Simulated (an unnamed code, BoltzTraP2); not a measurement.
# How the level of theory moves the band edges of Te2Mo

Which level of theory is worth its cost for the band edges of Te2Mo?

Program: the unnamed code. Level of theory: DFT LDA, scalar-relativistic, plane waves, PAW, in the first sound run; inputs show where later runs differ. Results are calculated unless marked as measured.

**Measured values to reproduce.**

“Surface transport and band gap structure of exfoliated 2H-MoTe2 crystals” (2014, arxiv:1407.1219) reports for MoTe2, 2H (alpha), by scanning tunneling spectroscopy (um-thick flakes cleaved in ultrahigh vacuum, 77 K): band gap (smallest (indirect) quasiparticle gap from STS band onsets) 0.96 ± 0.02 eV [Surface tunneling gap from averaged dI/dV curve, with band onsets linearly extrapolated …].

## (1) Starting point

Symmetry: P6_3/mmc, No. 194, hexagonal system. Conventional cell: a = 3.518 Å, b = 3.518 Å, c = 13.974 Å, α = 90.00°, β = 90.00°, γ = 120.00°. Nearest to Te lie 3 Mo at 2.72 Å. Nearest to Mo lie 6 Te at 2.72 Å. Farther neighbours and most contacts between anions are not listed.

As a file:

```cif
data_structure
_symmetry_space_group_name_H-M 'P6_3/mmc'
_symmetry_Int_Tables_number 194
_cell_length_a 3.5182
_cell_length_b 3.5182
_cell_length_c 13.9736
_cell_angle_alpha 90.000
_cell_angle_beta 90.000
_cell_angle_gamma 120.000
_cell_volume 149.79
loop_
_atom_site_label
_atom_site_type_symbol
_atom_site_symmetry_multiplicity
_atom_site_Wyckoff_symbol
_atom_site_fract_x
_atom_site_fract_y
_atom_site_fract_z
_atom_site_occupancy
Te1 Te 4 f 0.33333 0.66667 0.62100 1
Mo1 Mo 2 c 0.33333 0.66667 0.25000 1
```

## (2) Run at the given cell

The cell keeps its given size, so that the results do not carry the functional's error in volume. The ions relax in it.

Input file input.yaml:

```yaml
crystal:
  lattice:
    - [3.5182, 0.0, 0.0]
    - [-1.7591, 3.046851, 0.0]
    - [0.0, 0.0, 13.9736]
  atoms:
    - { symbol: Te, position: [0.333333, 0.666667, 0.621] }
    - { symbol: Te, position: [0.666667, 0.333333, 0.121] }
    - { symbol: Te, position: [0.333333, 0.666667, 0.879] }
    - { symbol: Te, position: [0.666667, 0.333333, 0.379] }
    - { symbol: Mo, position: [0.333333, 0.666667, 0.25] }
    - { symbol: Mo, position: [0.666667, 0.333333, 0.75] }
kpoints:
  mp_grid: { grid: [9, 9, 2] }
hamiltonian:
  xc: lda
scf:
  occupations: { method: gaussian, width: 0.02 }
output:
  forces: true
  stress: true
  eigenvalues: true
  populations: true
  write_density: true
  write_potential: true
  elf: true
  volumetric_format: npy
relax:
  adjacent_minimum: "off"
  f_tol: 0.001
  max_steps: 60
```

Run with:

```sh
dft run input.yaml --threads 4 --pin off --max-ram 16384MiB --backend cpu --events-out ev --progress --plain --runs-dir out
```

Numbers of over 12 decimals in the logs are rounded to 6 here.

Output:

```text
[...]
- { symbol: Te, position: [0.333333, 0.666667, 0.877503] }
    - { symbol: Te, position: [0.666667, 0.333333, 0.377503] }
    - { symbol: Mo, position: [0.333333, 0.666667, 0.25] }
    - { symbol: Mo, position: [0.666667, 0.333333, 0.750000] }
--- Löwdin populations: 6 sites ---
  site symbol       q [e]
     0     Te     15.8706
     1     Te     15.8706
     2     Te     15.8706
     3     Te     15.8706
     4     Mo     14.0663
     5     Mo     14.0663
  spilling = 0.004184 (of n_electrons = 92.000000)
[key lines of the parts left out:]
SCF converged after 2 iterations
Free energy (F): -36996.220855 eV
Fermi energy:    12.569265 eV
P = ⅓ Tr σ = -1.7973 GPa (-17.973 kbar)
```

Run time: 12 s. Hardware: 4 threads of Arm Neoverse V2, shared host; peak memory 0.57 GiB.

Step by step:

```csv
step,energy less that of the first step (eV),largest force component (eV/Å)
1,0.0000,0.2935
2,0.0926,0.9155
3,-0.0123,0.0159
4,-0.0124,0.0001
5,-0.0124,0.0001
```

Relaxation step 2 was tried and not accepted.

The run keeps the 24 symmetry operations that it works with, so distortions that break them were not tested.

The atoms that moved most (Å):

```csv
atom,dx,dy,dz,length
Te1,0.000,0.000,0.021,0.021
Te4,0.000,0.000,-0.021,0.021
Te3,0.000,0.000,-0.021,0.021
Te2,0.000,0.000,0.021,0.021
```

The relaxed structure:

```xyz
6
Lattice="3.5182 0.0000 0.0000 -1.7591 3.0469 0.0000 0.0000 0.0000 13.9736" Properties=species:S:1:pos:R:3 pbc="T T T"
Te    0.0000    2.0312    8.6985
Te    1.7591    1.0156    1.7117
Te    0.0000    2.0312   12.2619
Te    1.7591    1.0156    5.2751
Mo    0.0000    2.0312    3.4934
Mo    1.7591    1.0156   10.4802
```

This step gave:

```yaml
free_energy: -36996.2209 eV
pressure: -1.797 GPa
energy_per_atom: -6166.0368 eV
volume_per_atom: 24.96 Å³
vbm_k: 0, 0, 0
cbm_k: 0.2222, 0.2222, 0
gap_on_the_ground_state_mesh: 0.7674 eV
direct_gap_on_the_ground_state_mesh: 1.017 eV
```

The relaxation ends 2.1 meV an atom lower, with a largest force component of 5.1e-5 eV/Å.

## (3) Effective masses

Central differences along 13 directions give the curvature at each extremum. Two step lengths are used, which the caption names.

Input file input.yaml:

```yaml
crystal:
  lattice:
    - [3.518200245, 0.0, 0.0]
    - [-1.7591001225, 3.0468507878, 0.0]
    - [0.0, 0.0, 13.9736]
  atoms:
    - { symbol: Te, position: [0.3333333333, 0.6666666667, 0.6224968177] }
    - { symbol: Te, position: [0.6666666667, 0.3333333333, 0.1224968177] }
    - { symbol: Te, position: [0.3333333333, 0.6666666667, 0.8775031823] }
    - { symbol: Te, position: [0.6666666667, 0.3333333333, 0.3775031823] }
    - { symbol: Mo, position: [0.3333333333, 0.6666666667, 0.25] }
    - { symbol: Mo, position: [0.6666666667, 0.3333333333, 0.75] }
kpoints:
  mp_grid: { grid: [9, 9, 2] }
hamiltonian:
  xc: lda
scf:
  occupations: { method: gaussian, width: 0.01 }
  n_extra_bands: 12
output:
  eigenvalues: true
  eigenstates:
    kpoints:
      - [0.196734769, 0.19673326, 0.0]
      - [0.201214281, 0.194493504, 0.0]
      - [0.196734769, 0.200612631, 0.0]
      - [0.196734769, 0.19673326, 0.01779174]
      - [0.199902262, 0.197892643, 0.0]
      - [0.199902262, 0.192406384, 0.0]
      - [0.199902262, 0.195149513, 0.01258066]
      - [0.199902262, 0.195149513, -0.01258066]
      [... 204 more points cut here ...]
checkpoint:
  read: start.run
  write: ck
  compress: false
  write_wavefunctions: false
  write_every: 100000
```

Output:

```text
[...]
Crystal: 6 atoms, lattice volume = 149.789 Å³
Basis set: ecut = 420 eV, 2909 PW (Γ)
Bands: 58, of which v1, the nominal top of the filled ones, is band 46 counted from 1 (45 counted from 0)
Symmetry: 24 space group operations
[...]
k-points: 24 of 162
[...]
--- Band table (eV; the first three rows and the last of 24) ---
  k-point 0: bands = [... 42 lower, 11.0823, 11.1343, 11.8492, 12.1860, 15.0601, 15.0601, 15.1791, 15.1791, ... 8 higher]
  k-point 1: bands = [... 42 lower, 11.0660, 11.0660, 12.1017, 12.1017, 15.0968, 15.0968, 15.0968, 15.0968, ... 8 higher]
  k-point 2: bands = [... 42 lower, 11.0487, 11.1727, 11.9949, 12.0699, 14.5546, 14.5784, 14.5800, 14.7019, ... 8 higher]
  k-point 23: bands = [... 42 lower, 10.1994, 10.1994, 11.9138, 11.9138, 13.0710, 13.0710, 13.8316, 13.8316, ... 8 higher]
[key lines of the parts left out:]
SCF converged after 3 iterations
Free energy (F): -36996.220855 eV
Fermi energy:    12.569615 eV
```

Wall time 20 s (4 threads); peak memory 1 GiB.

Numbers from this step:

```yaml
gap: 0.693 eV
least_direct_gap_at_the_extrema: 1.017 eV
```

Principal masses from central differences at 0.008 and 0.03 1/Å; none where several bands meet, where no mass tensor could be fitted or where the gap at the point is too small for a parabola. Band extrema:

```csv
band,point,k1,k2,k3,valleys in the zone,degeneracy,E - E_VBM (eV),direct gap there (eV),m1 (m_e),m2 (m_e),m3 (m_e),DOS mass of one valley (m_e),conductivity mass (m_e),non-parabolicity (1/eV)
conduction,Γ-K 0.59,0.1967,0.1967,0,6,1,0.693,1.352,0.375,0.463,0.76,0.509,0.488,-
conduction,K,0.3333,0.3333,0,2,2,0.8799,1.017,-,-,-,-,-,-
valence,Γ,0,0,0,1,1,0,2.874,1.17,1.17,2.7,1.55,1.44,-
valence,K,0.3333,0.3333,0,2,1,-0.1369,1.017,0.624,0.624,0.916,0.71,0.699,-
```

The refined gap is 0.693 eV, 74 meV under the value on the ground-state mesh, which misses an extremum. Spin–orbit coupling is left out, and with these heavy atoms it can move the edges and change the masses.

## (4) Self-consistent run, PBE with spin–orbit coupling

This step: DFT PBE, spin-orbit coupling, plane waves, PAW (unnamed code).

input.yaml, the sections that differ from step 3:

```yaml
hamiltonian:
  xc: pbe
  pseudopotentials: { kind: paw_fr }
scf:
  occupations: { method: gaussian, width: 0.01 }
output:
  forces: true
  stress: true
  eigenvalues: true
  populations: true
magnetization:
  noncollinear: true
  spin_orbit: true
# crystal, kpoints: as in step 3
# checkpoint: removed
```

Output:

```text
[...]
non-collinear run that drives no moment, with spin-orbit: no starting moment large enough to seed its density (crystal.atoms[].spin), no starting occupations that ask for one, no magnetisation constraint and no magnetic field, so the semilocal B_xc is pinned to zero
Crystal: 6 atoms, lattice volume = 149.789 Å³
[...]
k-point 23: bands = [... 88 lower, 12.1470, 12.1470, 12.3581, 12.3581, 13.3896, 13.3896, 13.4274, 13.4274, ... 16 higher]
--- Löwdin populations: 6 sites ---
  site symbol       q [e]
     0     Te     15.8632
     1     Te     15.8632
     2     Te     15.8632
     3     Te     15.8632
     4     Mo     14.0757
     5     Mo     14.0757
  spilling = 0.004300 (of n_electrons = 92.000000)
[key lines of the parts left out:]
SCF converged after 9 iterations
Magnetization: |M| = 0.0000 μB,  M = (+0.0000, +0.0000, +0.0000) μB
Free energy (F): -37846.550416 eV
Fermi energy:    12.911699 eV
P = ⅓ Tr σ = 4.2769 GPa (42.769 kbar)
```

The job ended after 28 s (4 threads; peak memory 1.5 GiB; 1.8 min of CPU time).

Numbers from this step:

```
free energy                         : -37846.5504 eV
pressure                            : 4.277 GPa
energy per atom                     : -6307.7584 eV
gap on the ground-state mesh        : 0.7778 eV
direct gap on the ground-state mesh : 0.9552 eV
```

At this level the gap is 0.78 eV on the k-mesh of the self-consistent run, which can miss the band edges.

## (5) Effective masses, PBE with spin–orbit coupling

input.yaml, the sections that differ from step 4:

```yaml
scf:
  occupations: { method: gaussian, width: 0.01 }
  n_extra_bands: 24
output:
  eigenvalues: true
  eigenstates:
    kpoints:
      - [0.197630141, 0.197627929, 0.0]
      - [0.202109653, 0.195388174, 0.0]
      - [0.197630141, 0.2015073, 0.0]
      - [0.197630141, 0.197627929, 0.01779174]
      - [0.200797634, 0.198787312, 0.0]
      - [0.200797634, 0.193301053, 0.0]
      - [0.200797634, 0.196044183, 0.01258066]
      - [0.200797634, 0.196044183, -0.01258066]
      [... 204 more points cut here ...]
checkpoint:
  read: start.run
  write: ck
  compress: false
  write_wavefunctions: false
  write_every: 100000
# crystal, kpoints, hamiltonian, magnetization: as in step 4
```

Output:

```text
[...]
k-point 0: bands = [... 88 lower, 12.1217, 12.1217, 12.5229, 12.5229, 15.0632, 15.0632, 15.1819, 15.1819, ... 20 higher]
  k-point 1: bands = [... 88 lower, 12.4220, 12.4220, 12.4220, 12.4220, 15.1019, 15.1019, 15.1019, 15.1019, ... 20 higher]
  k-point 2: bands = [... 88 lower, 12.3244, 12.3244, 12.3557, 12.3557, 14.7697, 14.7697, 14.8205, 14.8205, ... 20 higher]
  k-point 23: bands = [... 88 lower, 12.1470, 12.1470, 12.3581, 12.3581, 13.3896, 13.3896, 13.4274, 13.4274, ... 20 higher]
[key lines of the parts left out:]
SCF converged after 3 iterations
Magnetization: |M| = 0.0000 μB,  M = (+0.0000, +0.0000, +0.0000) μB
Free energy (F): -37846.550414 eV
Fermi energy:    12.911697 eV
```

It took 6.1 min on 4 threads; peak memory 3.5 GiB.

This step gave:

```
gap                             : 0.7095 eV
valence splittings              : 0.4012, 0.9961 eV below the top, at the valence-band maximum
least direct gap at the extrema : 0.9552 eV
```

Principal masses from central differences at 0.008 and 0.03 1/Å; none where several bands meet, where no mass tensor could be fitted or where the gap at the point is too small for a parabola. Band extrema:

```csv
band,point,k1,k2,k3,valleys in the zone,degeneracy,E - E_VBM (eV),direct gap there (eV),m1 (m_e),m2 (m_e),m3 (m_e),DOS mass of one valley (m_e),conductivity mass (m_e),non-parabolicity (1/eV)
conduction,Γ-K 0.59,0.1976,0.1976,0,6,2,0.7095,1.304,0.386,0.478,0.782,0.524,0.503,-
conduction,K,0.3333,0.3333,0,2,2,0.8627,0.9552,0.643,0.643,15,1.84,0.944,-
valence,Γ,0,0,0,1,2,0,2.54,1.2,1.2,2.2,1.47,1.41,-
valence,K,0.3333,0.3333,0,2,2,-0.0926,0.9552,0.577,0.577,1.14,0.723,0.69,-
```

The gap goes from 0.69 eV at the first level to 0.71 eV.

## (6) Self-consistent run, BLYP

This step: DFT BLYP, scalar-relativistic, plane waves, PAW (unnamed code).

input.yaml, the sections that differ from step 5:

```yaml
hamiltonian:
  xc: blyp
scf:
  occupations: { method: gaussian, width: 0.01 }
output:
  forces: true
  stress: true
  eigenvalues: true
  populations: true
# crystal, kpoints: as in step 5
# magnetization: removed
# checkpoint: removed
```

Output:

```text
[...]
Crystal: 6 atoms, lattice volume = 149.789 Å³
Basis set: ecut = 420 eV, 2909 PW (Γ), exchange–correlation on 48×48×192 points (8 copies of the dense FFT grid, shifted against one another)
Bands: 56, of which v1, the nominal top of the filled ones, is band 46 counted from 1 (45 counted from 0)
Symmetry: 24 space group operations
[...]
k-points: 24 of 162
[...]
k-point 2: bands = [... 42 lower, 11.8056, 11.9774, 12.7482, 12.7937, 15.3109, 15.3273, 15.3354, 15.4380, ... 6 higher]
  k-point 23: bands = [... 42 lower, 10.9234, 10.9234, 12.6874, 12.6874, 13.8327, 13.8327, 14.6393, 14.6393, ... 6 higher]
--- Löwdin populations: 6 sites ---
  site symbol       q [e]
     0     Te     15.8815
     1     Te     15.8815
     2     Te     15.8815
     3     Te     15.8815
     4     Mo     14.0645
     5     Mo     14.0645
  spilling = 0.003748 (of n_electrons = 92.000000)
[key lines of the parts left out:]
SCF converged after 7 iterations
Free energy (F): -37927.611731 eV
Fermi energy:    13.349055 eV
P = ⅓ Tr σ = 10.3352 GPa (103.352 kbar)
```

The job ended after 3.3 s (4 threads; peak memory 0.57 GiB).

Numbers from this step:

* free energy: -37927.6117 eV
* pressure: 10.34 GPa
* energy per atom: -6321.2686 eV
* gap on the ground-state mesh: 0.8265 eV
* direct gap on the ground-state mesh: 1.024 eV

At this level the gap is 0.83 eV on the k-mesh of the self-consistent run, which can miss the band edges.

## (7) Effective masses, BLYP

input.yaml, the sections that differ from step 6:

```yaml
scf:
  occupations: { method: gaussian, width: 0.01 }
  n_extra_bands: 12
output:
  eigenvalues: true
  eigenstates:
    kpoints:
      - [0.196421081, 0.196420136, 0.0]
      - [0.200900593, 0.19418038, 0.0]
      - [0.196421081, 0.200299506, 0.0]
      - [0.196421081, 0.196420136, 0.01779174]
      - [0.199588574, 0.197579518, 0.0]
      - [0.199588574, 0.192093259, 0.0]
      - [0.199588574, 0.194836389, 0.01258066]
      - [0.199588574, 0.194836389, -0.01258066]
      [... 204 more points cut here ...]
checkpoint:
  read: start.run
  write: ck
  compress: false
  write_wavefunctions: false
  write_every: 100000
# crystal, kpoints, hamiltonian: as in step 6
```

Output:

```text
[...]
Crystal: 6 atoms, lattice volume = 149.789 Å³
Basis set: ecut = 420 eV, 2909 PW (Γ), exchange–correlation on 48×48×192 points (8 copies of the dense FFT grid, shifted against one another)
Bands: 58, of which v1, the nominal top of the filled ones, is band 46 counted from 1 (45 counted from 0)
Symmetry: 24 space group operations
[...]
k-points: 24 of 162
[...]
--- Band table (eV; the first three rows and the last of 24) ---
  k-point 0: bands = [... 42 lower, 11.8272, 11.9443, 12.5806, 12.9359, 15.7722, 15.7722, 15.8932, 15.8932, ... 8 higher]
  k-point 1: bands = [... 42 lower, 11.8107, 11.8107, 12.8484, 12.8484, 15.8091, 15.8091, 15.8091, 15.8091, ... 8 higher]
  k-point 2: bands = [... 42 lower, 11.8056, 11.9774, 12.7481, 12.7937, 15.3109, 15.3273, 15.3354, 15.4380, ... 8 higher]
  k-point 23: bands = [... 42 lower, 10.9234, 10.9234, 12.6874, 12.6874, 13.8327, 13.8327, 14.6393, 14.6393, ... 8 higher]
[key lines of the parts left out:]
SCF converged after 3 iterations
Free energy (F): -37927.611731 eV
Fermi energy:    13.349044 eV
```

Run time: 19 s. Hardware: 4 threads; peak memory 1 GiB.

This step gave:

```yaml
gap: 0.7548 eV
least_direct_gap_at_the_extrema: 1.024 eV
```

Principal masses from central differences at 0.008 and 0.03 1/Å; none where several bands meet, where no mass tensor could be fitted or where the gap at the point is too small for a parabola. Band extrema:

```csv
band,point,k1,k2,k3,valleys in the zone,degeneracy,E - E_VBM (eV),direct gap there (eV),m1 (m_e),m2 (m_e),m3 (m_e),DOS mass of one valley (m_e),conductivity mass (m_e),non-parabolicity (1/eV)
conduction,Γ-K 0.59,0.1964,0.1964,0,6,1,0.7548,1.416,0.395,0.498,0.835,0.547,0.523,-
conduction,K,0.3333,0.3333,0,2,2,0.8917,1.024,-,-,-,-,-,-
valence,Γ,0,0,0,1,1,0,2.836,1.18,1.18,2.59,1.54,1.44,-
valence,K,0.3333,0.3333,0,2,1,-0.1319,1.024,0.66,0.66,1.09,0.78,0.76,-
```

The gap goes from 0.69 eV at the first level to 0.75 eV.

## (8) Self-consistent run, r2SCAN

The same cell under r2SCAN, with the cutoff that its files recommend.

This step: DFT r2SCAN, scalar-relativistic, plane waves, PAW (unnamed code).

input.yaml, the sections that differ from step 7:

```yaml
hamiltonian:
  xc: r2scan
scf:
  occupations: { method: gaussian, width: 0.01 }
output:
  forces: true
  stress: true
  eigenvalues: true
  populations: true
# crystal, kpoints: as in step 7
# checkpoint: removed
```

Output:

```text
[...]
Crystal: 6 atoms, lattice volume = 149.789 Å³
Basis set: ecut = 500 eV, 3795 PW (Γ), exchange–correlation on 108×108×432 points (64 copies of the dense FFT grid, shifted against one another)
Bands: 56, of which v1, the nominal top of the filled ones, is band 46 counted from 1 (45 counted from 0)
Symmetry: 24 space group operations
[...]
k-points: 24 of 162
[...]
k-point 2: bands = [... 42 lower, 11.1758, 11.3784, 12.1982, 12.2115, 14.9514, 14.9867, 14.9910, 15.1012, ... 6 higher]
  k-point 23: bands = [... 42 lower, 10.2593, 10.2593, 12.1639, 12.1639, 13.4047, 13.4047, 14.1893, 14.1893, ... 6 higher]
--- Löwdin populations: 6 sites ---
  site symbol       q [e]
     0     Te     15.8773
     1     Te     15.8773
     2     Te     15.8773
     3     Te     15.8773
     4     Mo     14.0471
     5     Mo     14.0471
  spilling = 0.004313 (of n_electrons = 92.000000)
[key lines of the parts left out:]
SCF converged after 7 iterations
Free energy (F): -37916.218974 eV
Fermi energy:    12.862150 eV
P = ⅓ Tr σ = 3.5153 GPa (35.153 kbar)
```

The job ended after 6.4 s (4 threads; peak memory 0.9 GiB; 24 s of CPU time).

This step gave:

* free energy: -37916.2190 eV
* pressure: 3.515 GPa
* energy per atom: -6319.3698 eV
* gap on the ground-state mesh: 0.9060 eV
* direct gap on the ground-state mesh: 1.108 eV

Against step 6 (now r2SCAN and cutoff 500 eV), the gap on the ground-state mesh goes from 0.83 to 0.91 eV, the pressure goes from 10.3 GPa to 3.52 GPa and the direct gap on the ground-state mesh goes from 1.02 eV to 1.11 eV.

(Part 1 of 2 ends here.)

[Launcher and loader lines and one remark on files are left out of these logs.]

[Logs are printed without paths, hosts, clocks, repeated set-up lines and the standing remarks that a program may print on its own settings, such as how far it seeks lower states.]

[Hosts, paths, dates, database ids (printed as entryN), source tags and the programs' standing remarks are cut or masked in the printed files.]
